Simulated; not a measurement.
# Calculated records

```cif
data_mgcl2
_symmetry_space_group_name_H-M 'P 1'
_symmetry_Int_Tables_number 1
_cell_length_a 3.9335
_cell_length_b 3.9335
_cell_length_c 17.6619
_cell_angle_alpha 90.000
_cell_angle_beta 90.000
_cell_angle_gamma 90.000
_cell_volume 273.27
loop_
_atom_site_label
_atom_site_type_symbol
_atom_site_fract_x
_atom_site_fract_y
_atom_site_fract_z
_atom_site_occupancy
Cl1 Cl 0.00000 0.50000 0.57389 1
Mg2 Mg 0.50000 0.50000 0.50000 1
Cl3 Cl 0.50000 0.00000 0.42611 1
_calc_subject 'Bands by layer and vacuum level of monolayer MgCl2'
_calc_method 'DFT, PBEsol, plane-wave PAW, default files, scalar-relativistic'
_calc_program 'unnamed code'
_calc_settings_of_one_run 'cutoff 420 eV, 8×8×1 k-mesh, Fermi-Dirac occupations, smearing width 0.02 eV, photon energies (21.2, 100, 1486.7, 5414.7, 5950) eV, gaussian fwhm 0.1 eV, lorentzian fwhm at zero 0.1 eV, lorentzian slope 0.08 eV per eV, sample temperature 300 K, light linear, emission gaussian fwhm 0.8 eV, emission angle 75 deg from the normal, DOS method Gaussian, spectral half width 0.2 eV, supercell matrix ([1, 0, 0], [0, 1, 0], [0, 0, 1]), primitive lattice ([3.933483, 0.0, 0.0], [0.0, 3.933483, 0.0], [0.0, 0.0, 17.661943]) Å, paw, PAW set soft 2'
_calc_cost '7 runs, 49 s in all on 4 threads of Arm Neoverse V2, shared host (the runs of this entry)'
_calc_notes 'The program’s warnings: xc potential rough in thin density. The affinity uses the Kohn–Sham gap, which is too small, so the true affinity is lower and the true ionisation potential usually higher.'
_calc_ionisation_potential '8.05 eV'
_calc_electron_affinity_kohn_sham '2.77 eV'
```

[Logs are printed without paths, hosts, clocks, repeated set-up lines and the standing remarks that a program may print on its own settings, such as how far it seeks lower states.]

[Hosts, paths, dates, database ids (printed as entryN), source tags and the programs' standing remarks are cut or masked in the printed files.]

[Maps of the electrostatic potential energy from the program leave out the sawtooth potential of an applied field or a dipole correction, so their vacuum need not be flat; work functions include it.]
